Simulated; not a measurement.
## RbNO3 (R32): following an unstable mode

Wanted: the energy along a soft mode of RbNO3 (R32) and the structure at the end.

Program: an electronic-structure code. Level of theory: DFT PBEsol, scalar-relativistic, plane waves, norm-conserving pseudopotentials. Results are calculated unless marked as measured.

## 1. Starting point

The structure is trigonal, space group R32 (No. 155). Conventional cell: a = 5.733 Å, b = 5.733 Å, c = 10.397 Å, α = 90.00°, β = 90.00°, γ = 120.00°. Rb has 6 O at 2.89 Å nearest. N has 3 O at 1.26 Å nearest. Nearest to O lie 1 N at 1.26 Å and 2 Rb at 2.89 Å. Farther neighbours and most contacts between anions are not listed.

Structure file:

```
Rb N O
1.0
     2.86674    1.65511    3.46580
    -2.86674    1.65511    3.46580
     0.00000   -3.31022    3.46580
Rb N O
1 1 3
Direct
  0.50000 0.50000 0.50000
  0.00000 0.00000 0.00000
  0.00000 0.78060 0.21940
  0.21940 0.00000 0.78060
  0.78060 0.21940 0.00000
```

## 2. Zone-centre response

The cell comes from relaxations at this level that are not shown. The zone centre is the only wavevector solved here; it holds the modes that light can see, as far as symmetry allows. The response to a homogeneous field gives the Born charges and the dielectric tensor, and its change with displacement the Raman tensors.

input.yaml

```yaml
crystal:
  lattice:
    - [2.8667356142, 1.6551105786, 3.4657969903]
    - [-2.8667356142, 1.6551105786, 3.4657969903]
    - [0.0, -3.3102211572, 3.4657969902]
  atoms:
    - { symbol: Rb, position: [0.5, 0.5, 0.5] }
    - { symbol: "N", position: [0.0, 0.0, 0.0] }
    - { symbol: O, position: [0.0, 0.7806047303, 0.2193952697] }
    - { symbol: O, position: [0.2193952697, 0.0, 0.7806047303] }
    - { symbol: O, position: [0.7806047303, 0.2193952697, 0.0] }
kpoints:
  mp_grid: { grid: [6, 6, 6] }
hamiltonian:
  xc: pbesol
  pseudopotentials: { kind: nc }
scf:
  occupations: { method: fixed }
output:
  eigenvalues: true
phonons:
  method: dfpt
  dielectric: true
  rigid_motions: translations
  raman: true
```

Started as:

```
dft run input.yaml --threads 4 --pin off --max-ram 7168MiB --backend cpu --events-out ev --progress --plain --runs-dir out
```

Numbers of over 12 decimals in the logs are rounded to 6 here.

Output:

```text
Engine: dft, aarch64-unknown-linux-gnu
Pseudopotentials: kind: nc
Pseudopotential: Rb, nc, valence charge 9, recommended cutoff 625.861884 eV (normal), Rb.nc.paw (PseudoDojo's, or run here from an input of PseudoDojo's: the run reads no file of this project's for it)
Pseudopotential: N, nc, valence charge 5, recommended cutoff 1142.878222 eV (normal), N.nc.paw (PseudoDojo's, or run here from an input of PseudoDojo's: the run reads no file of this project's for it)
Pseudopotential: O, nc, valence charge 6, recommended cutoff 1142.878222 eV (normal), O.nc.paw (PseudoDojo's, or run here from an input of PseudoDojo's: the run reads no file of this project's for it)
Functional definition: PBEsol
  exchange = pbesol_x
  correlation = pbesol_c
Crystal: 5 atoms, lattice volume = 98.666 Å³
Basis set: ecut = 1142.878222 eV, 8671 PW (Γ), exchange–correlation on 108×108×108 points (8 copies of the dense FFT grid, shifted against one another)
Bands: 21, of which v1, the nominal top of the filled ones, is band 16 counted from 1 (15 counted from 0)
Symmetry: 6 space group operations
k-points: 112 of 216 (irreducible under 1 space group operation, time reversal used)
Non-local potential: Rb, projectors of the file, l = 0: 2, l = 1: 2, l = 2: 2
Non-local potential: N, projectors of the file, l = 0: 2, l = 1: 2
Non-local potential: O, projectors of the file, l = 0: 2, l = 1: 2, l = 2: 1
Initial density: superposition of atomic densities (chi_scale 0.1, normalization cell, long waves kept (reshape's long-wave potential 0.00 eV rms))
Initial wavefunctions: pseudopotential atomic-orbital guess
Functional: x = pbesol(κ = 0.804, μ = 0.123457), c = pbesol(β = 0.046)
SCF iter   1: F=—  HF=-2365.844016 eV  |F-HF|=—  |Δ(HF+E_count)|=         —  Δρ=9.70e-2  dr2=1.23e1  ethr=3.10e-3  ⟨swp⟩=5.8  Hψ=11574  notcnv=0  defer=299
preconditioner: auto → Resta (q_TF=auto, 2.261 Å⁻¹)  ε∞=3.0  [insulator: Δε(μ)=3.900 eV  Ē_g=14.007 eV  n_scr=20 (ndim 8)  ℏωp=19.8 eV  f_vac=0.122  ε∞_Penn≈3.0]
SCF iter   2: F=—  HF=-2362.145523 eV  |F-HF|=—  |Δ(HF+E_count)|=    3.70e0  Δρ=4.70e-2  dr2=1.57e0  ethr=3.10e-3  ⟨swp⟩=4.8  Hψ=7062  notcnv=0  defer=301
SCF iter   3: F=—  HF=-2361.604474 eV  |F-HF|=—  |Δ(HF+E_count)|=   5.41e-1  Δρ=1.89e-2  dr2=3.93e-1  ethr=3.10e-3  ⟨swp⟩=3.6  Hψ=5469  notcnv=0  defer=309
SCF iter   4: F=—  HF=-2361.462620 eV  |F-HF|=—  |Δ(HF+E_count)|=   1.42e-1  Δρ=4.94e-3  dr2=3.47e-2  ethr=1.23e-3  ⟨swp⟩=3.0  Hψ=3896  notcnv=0  defer=327
SCF iter   5: F=—  HF=-2361.465373 eV  |F-HF|=—  |Δ(HF+E_count)|=   2.75e-3  Δρ=1.88e-3  dr2=3.56e-3  ethr=1.09e-4  ⟨swp⟩=2.8  Hψ=4925  notcnv=0  defer=336
SCF iter   6: F=—  HF=-2361.468455 eV  |F-HF|=—  |Δ(HF+E_count)|=   3.08e-3  Δρ=3.85e-4  dr2=1.44e-4  ethr=1.11e-5  ⟨swp⟩=3.5  Hψ=4412  notcnv=0  defer=336
SCF iter   7: F=—  HF=-2361.468885 eV  |F-HF|=—  |Δ(HF+E_count)|=   4.30e-4  Δρ=7.47e-5  dr2=5.75e-6  ethr=4.51e-7  ⟨swp⟩=3.2  Hψ=3969  notcnv=0  defer=336
SCF iter   8: F=—  HF=-2361.468908 eV  |F-HF|=—  |Δ(HF+E_count)|=   2.34e-5  Δρ=1.62e-5  dr2=2.10e-7  ethr=1.80e-8  ⟨swp⟩=2.0  Hψ=4244  notcnv=0  defer=336
SCF iter   9: F=—  HF=-2361.468748 eV  |F-HF|=—  |Δ(HF+E_count)|=   1.61e-4  Δρ=3.90e-6  dr2=1.02e-8  ethr=6.56e-10  ⟨swp⟩=2.0  Hψ=3977  notcnv=0  defer=336
SCF iter  10: F=—  HF=-2361.468748 eV  |F-HF|=—  |Δ(HF+E_count)|=   2.51e-8  Δρ=9.58e-7  dr2=9.43e-10  ethr=3.18e-11  ⟨swp⟩=2.0  Hψ=4032  notcnv=0  defer=336
SCF iter  11: F=—  HF=-2361.468748 eV  |F-HF|=—  |Δ(HF+E_count)|=  6.44e-10  Δρ=4.87e-7  dr2=2.19e-10  ethr=1.00e-12  ⟨swp⟩=21.0  Hψ=26888  notcnv=0
SCF iter  12: F=-2361.468748 eV  HF=-2361.468748 eV  |F-HF|=9.09e-12  |Δ(HF+E_count)|=  1.18e-11  Δρ=6.69e-8  dr2=4.71e-12  ethr=1.00e-12  ⟨swp⟩=7.9  Hψ=13277  notcnv=0
SCF 1 converged in 12 iterations: F = -2361.468748 eV  dr2 = 4.71e-12
NSCF: frozen V_eff on 6 k-points
DFPT response loops at Γ: preconditioner auto → none (the input reference at scf.mixing.eps_inf says where Resta's filter doesn't serve); β = 0.50; Broyden in place of MSR1
── the response to a field inside a basis, on 6×6×6 k-points: an SCF that follows is theirs, and a resumed run solves both again ──
Bands: 17, of which v1, the nominal top of the filled ones, is band 16 counted from 1 (15 counted from 0)
k-points: 28 of 216 (time reversal used)
Initial density: handed on by an earlier stage of this run
Initial wavefunctions: pseudopotential atomic-orbital guess (no wavefunctions were taken with the density)
Eigensolver: Dense (28 Hₖ)
SCF iter   1: F=—  HF=-2361.460781 eV  |F-HF|=—  |Δ(HF+E_count)|=         —  Δρ=8.68e-5  dr2=6.59e-7  ethr=1.00e-1
preconditioner: auto → Resta (q_TF=auto, 2.261 Å⁻¹)  ε∞=4.3  [insulator: Δε(μ)=3.086 eV  Ē_g=10.961 eV  n_scr=20 (ndim 8)  ℏωp=19.8 eV  f_vac=0.271  ε∞_Penn≈4.3]
SCF iter   2: F=—  HF=-2361.460783 eV  |F-HF|=—  |Δ(HF+E_count)|=   2.22e-6  Δρ=4.50e-5  dr2=1.92e-7  ethr=2.06e-9
SCF iter   3: F=—  HF=-2361.460784 eV  |F-HF|=—  |Δ(HF+E_count)|=   8.73e-7  Δρ=1.75e-6  dr2=1.74e-9  ethr=6.00e-10
SCF iter   4: F=—  HF=-2361.460784 eV  |F-HF|=—  |Δ(HF+E_count)|=   2.43e-9  Δρ=1.14e-6  dr2=8.68e-10  ethr=5.44e-12
SCF iter   5: F=-2361.460784 eV  HF=-2361.460784 eV  |F-HF|=6.09e-11  |Δ(HF+E_count)|=  1.31e-10  Δρ=1.71e-7  dr2=2.70e-11  ethr=2.71e-12
SCF 1 converged in 5 iterations: F = -2361.460784 eV  dr2 = 2.70e-11
DFPT response loops at Γ: mixed as the last ones told, above
DFPT response loops at Γ: mixed as the last ones told, above
DFPT response loops at Γ: mixed as the last ones told, above
SCF converged after 12 iterations
Free energy (F): -2361.468748 eV
Harris-Foulkes:  -2361.468748 eV  (|F-HF|=9.09e-12)
Internal energy: -2361.468748 eV  (E = F + TS)
E sigma→0 (E₀):  -2361.468748 eV
Fermi energy:    1.201105 eV
--- Per-component energies (eV) ---
  E_band       = -271.015999
  E_kinetic    = 1283.764155
  E_local      = -2497.994138  (includes V_loc(G=0)·N_el)
  E_nonlocal   = -265.432680
  E_hartree    = 909.192950
  E_xc         = -606.948271
  E_vxc        = -609.739270  (∫ρ·V_xc dr)
  E_ewald      = -1184.050763
  E_smearing   = -0.000000  (= −TS)
  E_closure    = 0.000000  (closes the sum)
  Σ components = -2361.468748   (vs F -2361.468748, Δ=0.00e0)
--- Band table (eV; the first three rows and the last of 112) ---
  k-point 0: bands = [... 12 lower, -0.7282, -0.6414, -0.6414, 1.1763, 4.9344, 5.9220, 9.1753, 9.1753, ... 1 higher]
  k-point 1: bands = [... 12 lower, -0.7418, -0.6553, -0.5719, 1.1541, 4.8643, 6.2742, 9.0577, 9.1441, ... 1 higher]
  k-point 2: bands = [... 12 lower, -0.7940, -0.6208, -0.4739, 1.1051, 4.7619, 7.1270, 8.7699, 8.9849, ... 1 higher]
  k-point 111: bands = [... 12 lower, -0.8165, -0.3767, -0.3767, 0.9988, 4.2538, 8.6448, 9.4120, 10.0196, ... 1 higher]
--- Phonons (Γ-DFPT): 6 representative perturbations + reference, on 112 of 216 k-points (Σ response iterations 18) ---
  k mesh reduced under 1 symmetry operation, with k and −k counted as one. Each operation leaves every solved perturbation unchanged. A smaller set is not considered because the run solves the response to a homogeneous field
  ASR residual: 1.252e-4 → 0.000e0 eV/Å²; symmetrization residual: 8.357e-6 eV/Å²
  ASR residual per site (eV/Å²): 1.72e-6 1.25e-4 3.26e-5 3.26e-5 3.86e-5
  Γ frequencies (cm⁻¹): -49.07 0.00 0.00 0.00 73.57 73.57 135.67 143.78 143.78 703.37 703.37 817.25 1068.98 1350.62 1350.62
  ε∞ (high-frequency dielectric tensor):
        2.219266    -0.000000     0.000000
        0.000000     2.219266     0.000000
        0.000000     0.000000     1.736408
  softest optical mode at Γ: -49.07 cm⁻¹; the repairs (sum rule, projections) moved no ω² at Γ by more than (2.21 cm⁻¹)²
  Born effective charges Z* (e; rows j = field, columns β = displacement):
    site 0:
         1.25932    0.00000    0.00000
        -0.00000    1.25932    0.00000
         0.00000    0.00000    1.20279
    site 1:
         2.82305   -0.00000   -0.00000
         0.00000    2.82305    0.00000
         0.00000    0.00000    0.07170
    site 2:
        -1.03433    0.56544   -0.04107
         0.56544   -1.68725   -0.02371
        -0.05903   -0.03408   -0.42483
    site 3:
        -1.03433   -0.56544    0.04107
        -0.56544   -1.68725   -0.02371
         0.05903   -0.03408   -0.42483
    site 4:
        -2.01371   -0.00000   -0.00000
        -0.00000   -0.70787    0.04743
         0.00000    0.06817   -0.42483
  Z* charge neutrality: 6.416e-6 e pre-enforcement
  k-mesh period / interband length: 34.4 Å / 0.99 Å = 34.74 at k = (-0.5000, -0.5000, -0.5000), direct gap 3.255 eV — 14 or more, which is no proof of convergence
  Raman tensors (in the event stream and the table raman_tensors.tsv): an entry may err by 3.1e-3 Å², one of the second-order susceptibility by 1.3e-3 pm/V (basis, points and sum rule); their sum over the sites missed zero by 2.101e-4 Å² ahead of its enforcement
  optical modes at Γ without the LO–TO term, one row a degenerate level:
      ω (cm⁻¹)  modes    IR ((D/Å)²/amu)  static Raman (Å⁴/amu)  depolarisation
        -49.07      1             0.1832                 0.0000               —
         73.57      2             1.2732                 5.6704           0.750
        135.67      1             0.7617                 0.0000               —
        143.78      2             0.9663                11.4219           0.750
        703.37      2             0.0193                 7.6812           0.750
        817.25      1             0.2549                 0.0000               —
       1068.98      1             0.0000                93.9155           0.053
       1350.62      2            44.5704                34.4992           0.750
  optical modes at Γ + LO–TO along q̂ = [1.0000, 0.0000, 0.0000]:
      ω (cm⁻¹)  modes    IR ((D/Å)²/amu)  static Raman (Å⁴/amu)  depolarisation
        -49.07      1             0.1832                 0.0000               —
         73.57      1             0.6366                 2.8352           0.750
         97.17      1             0.2448                 5.2640           0.750
        135.67      1             0.7617                 0.0000               —
        143.78      1             0.4831                 5.7109           0.750
        162.40      1             0.6463                 3.1814           0.750
        703.37      1             0.0097                 3.8406           0.750
        703.43      1             0.0074                 3.7846           0.750
        817.25      1             0.2549                 0.0000               —
       1068.98      1             0.0000                93.9155           0.053
       1350.62      1            22.2852                17.2496           0.750
       1429.14      1            22.5160                32.4853           0.750
  optical modes at Γ + LO–TO along q̂ = [0.0000, 1.0000, 0.0000]:
      ω (cm⁻¹)  modes    IR ((D/Å)²/amu)  static Raman (Å⁴/amu)  depolarisation
        -49.07      1             0.1832                 0.0000               —
         73.57      1             0.6366                 2.8352           0.750
         97.17      1             0.2448                 5.2640           0.750
        135.67      1             0.7617                 0.0000               —
        143.78      1             0.4831                 5.7109           0.750
        162.40      1             0.6463                 3.1814           0.750
        703.37      1             0.0097                 3.8406           0.750
        703.43      1             0.0074                 3.7846           0.750
        817.25      1             0.2549                 0.0000               —
       1068.98      1             0.0000                93.9155           0.053
       1350.62      1            22.2852                17.2496           0.750
       1429.14      1            22.5160                32.4853           0.750
  optical modes at Γ + LO–TO along q̂ = [0.0000, 0.0000, 1.0000]:
      ω (cm⁻¹)  modes    IR ((D/Å)²/amu)  static Raman (Å⁴/amu)  depolarisation
        -29.73      1             0.0798                 0.0000               —
         73.57      2             1.2732                 5.6704           0.750
        143.78      2             0.9663                11.4219           0.750
        169.08      1             0.8558                 0.0000               —
        703.37      2             0.0193                 7.6812           0.750
        819.23      1             0.2643                 0.0000               —
       1068.98      1             0.0000                93.9155           0.053
       1350.62      2            44.5704                34.4992           0.750
```

The job ended after 18 min (4 threads of Arm Neoverse N1, shared host; peak memory 3.8 GiB; 66 min of CPU time).

Numbers from this step:

```
gap on the k-mesh                                       : 3.053 eV
volume per atom                                         : 19.73 Å³
sum-rule residual before enforcement                    : 1.25e-4 eV/Å²
miss of the charge sum rule                             : 6.42e-6 e
point group                                             : 32
highest optical mode at the zone centre (no LO-TO term) : 1351 cm⁻¹
lowest optical zone-centre mode                         : -49.07 cm⁻¹
mean high-frequency dielectric constant                 : 2.058
largest Born charge (third of the trace)                : 1.906 e
top of the zone-centre spectrum with the field          : 1429 cm⁻¹
```

Without the LO-TO term. Patterns of degenerate modes are one choice out of their space. The modes at Γ (shares of kinetic energy by element, %) (negative means imaginary):

```
mode  frequency (cm⁻¹)  symmetry  Rb %  N %  O %
   1             -49.1        A2    13    4   83
   2               0.0  acoustic    58    9   33
   3               0.0  acoustic    58    9   33
   4               0.0  acoustic    58   10   33
   5              73.6         E    26    7   67
   6              73.6         E    26    7   67
   7             135.7        A2    29    9   62
   8             143.8         E    16    5   79
   9             143.8         E    16    5   79
  10             703.4         E     0    7   93
  11             703.4         E     0    7   93
  12             817.2        A2     0   77   23
  13            1069.0        A1     0    0  100
  14            1350.6         E     0   71   29
  15            1350.6         E     0   71   29
```

Displacements in mode 1 (-49.1 cm⁻¹), the largest set to 1:
```
Rb1  0.00  0.00 -0.33
N2   0.00  0.00  0.44
O3  -0.87 -0.50  0.46
O4   0.87 -0.50  0.46
O5   0.00  1.00  0.46
```

Displacements in mode 12 (817.2 cm⁻¹), the largest set to 1:
```
Rb1  0.00  0.00  0.00
N2   0.00  0.00  1.00
O3  -0.01  0.00 -0.29
O4   0.01  0.00 -0.29
O5   0.00  0.01 -0.29
```

Before it was imposed, the acoustic sum rule was missed by 1.3e-4 eV/Å² and the charge sum rule by 6.4e-6 e. Small misses are needed for a sound result but don't prove that mesh and cutoff are converged. The lowest optical mode is imaginary, 49.1i cm⁻¹, so the energy falls along it.

## 3. The mode frozen in, largest atomic shift 0 Å

The mode followed lies at Γ with frequency 49.1i cm⁻¹, the softest among the wavevectors solved. At small amplitude the distorted cell has space group no. 146 by a symmetry search on the positions. The undistorted cell that holds it gives the zero of energy on the same k mesh.

input.yaml: that of step 2 with these lines changed.

```diff
@@ -8,3 +8,3 @@
     - { symbol: "N", position: [0.0, 0.0, 0.0] }
-    - { symbol: O, position: [0.0, 0.7806047303, 0.2193952697] }
+    - { symbol: O, position: [1.0, 0.7806047303, 0.2193952697] }
     - { symbol: O, position: [0.2193952697, 0.0, 0.7806047303] }
@@ -17,9 +17,6 @@
 scf:
-  occupations: { method: fixed }
+  occupations: { method: gaussian, width: 0.02 }
 output:
+  forces: true
+  stress: true
   eigenvalues: true
-phonons:
-  method: dfpt
-  dielectric: true
-  rigid_motions: translations
-  raman: true
```

Output:

```text
[...]
Crystal: 5 atoms, lattice volume = 98.666 Å³
Basis set: ecut = 1142.878222 eV, 8671 PW (Γ), exchange–correlation on 108×108×108 points (8 copies of the dense FFT grid, shifted against one another)
Bands: 21, of which v1, the nominal top of the filled ones, is band 16 counted from 1 (15 counted from 0)
Symmetry: 6 space group operations
[...]
--- Band table (eV; the first three rows and the last of 32) ---
  k-point 0: bands = [... 12 lower, -0.7282, -0.6414, -0.6414, 1.1764, 4.9344, 5.9220, 9.1753, 9.1753]
  k-point 1: bands = [... 12 lower, -0.7418, -0.6553, -0.5719, 1.1542, 4.8644, 6.2741, 9.0578, 9.1441]
  k-point 2: bands = [... 12 lower, -0.7939, -0.6208, -0.4738, 1.1052, 4.7619, 7.1269, 8.7698, 8.9849]
  k-point 31: bands = [... 12 lower, -0.8164, -0.3766, -0.3766, 0.9988, 4.2538, 8.6447, 9.4120, 10.0196]
[key lines of the parts left out:]
SCF converged after 9 iterations
Free energy (F): -2361.468748 eV
Fermi energy:    2.727548 eV
P = ⅓ Tr σ = -0.0007 GPa (-0.007 kbar)
```

Elapsed: 14 s, on 4 threads; peak memory 0.61 GiB.

Numbers from this step:

* pressure: -7.31e-4 GPa
* energy from the undistorted cell: 0 meV/atom

At this level the gap is 3.05 eV on the k-mesh of the self-consistent run, which can miss the band edges.

## 4. The mode frozen in, largest atomic shift 0.08 Å

The atoms are moved along the unstable eigenvector, the largest shift by 0.08 Å, with the cell fixed.

input.yaml, the sections that differ from step 3:

```yaml
crystal:
  lattice:
    - [2.8667356142, 1.6551105786, 3.4657969903]
    - [-2.8667356142, 1.6551105786, 3.4657969903]
    - [0.0, -3.3102211572, 3.4657969902]
  atoms:
    - { symbol: Rb, position: [0.5023037149, 0.5023037149, 0.5023037149] }
    - { symbol: "N", position: [-0.003051244, -0.003051244, -0.003051244] }
    - { symbol: O, position: [1.011429151, 0.7700725202, 0.2088630596] }
    - { symbol: O, position: [0.2088630596, 0.011429151, 0.7700725202] }
    - { symbol: O, position: [0.7700725202, 0.2088630596, 0.011429151] }
# kpoints, hamiltonian, scf, output: as in step 3
```

Output:

```text
[...]
Crystal: 5 atoms, lattice volume = 98.666 Å³
Basis set: ecut = 1142.878222 eV, 8671 PW (Γ), exchange–correlation on 108×108×108 points (8 copies of the dense FFT grid, shifted against one another)
Bands: 21, of which v1, the nominal top of the filled ones, is band 16 counted from 1 (15 counted from 0)
Symmetry: 3 space group operations
[...]
--- Band table (eV; the first three rows and the last of 40) ---
  k-point 0: bands = [... 12 lower, -0.7250, -0.6403, -0.6403, 1.1678, 4.9044, 5.9155, 9.1751, 9.1751]
  k-point 1: bands = [... 12 lower, -0.7394, -0.6534, -0.5711, 1.1451, 4.8362, 6.2676, 9.0558, 9.1441]
  k-point 2: bands = [... 12 lower, -0.7921, -0.6181, -0.4735, 1.0951, 4.7361, 7.1213, 8.7696, 8.9840]
  k-point 39: bands = [... 12 lower, -0.8126, -0.3760, -0.3760, 0.9968, 4.2355, 8.6291, 9.3857, 10.0224]
[key lines of the parts left out:]
SCF converged after 9 iterations
Free energy (F): -2361.469947 eV
Fermi energy:    2.712730 eV
P = ⅓ Tr σ = -0.2954 GPa (-2.954 kbar)
```

Elapsed: 18 s, on 4 threads; peak memory 0.64 GiB.

Numbers from this step:

```
pressure                         : -0.2954 GPa
gap on the k-mesh                : 3.046 eV
energy from the undistorted cell : -0.24 meV/atom
```

The energy, extrapolated to zero smearing, is -0.24 meV/atom against the undistorted cell.

The run ends at a pressure of -0.30 GPa, with forces up to 0.14 eV/Å.

[end of part 1 of 2]

[Logs are printed without paths, hosts, clocks, repeated set-up lines and the standing remarks that a program may print on its own settings, such as how far it seeks lower states.]

[Hosts, paths, dates, database ids (printed as entryN), source tags and the programs' standing remarks are cut or masked in the printed files.]
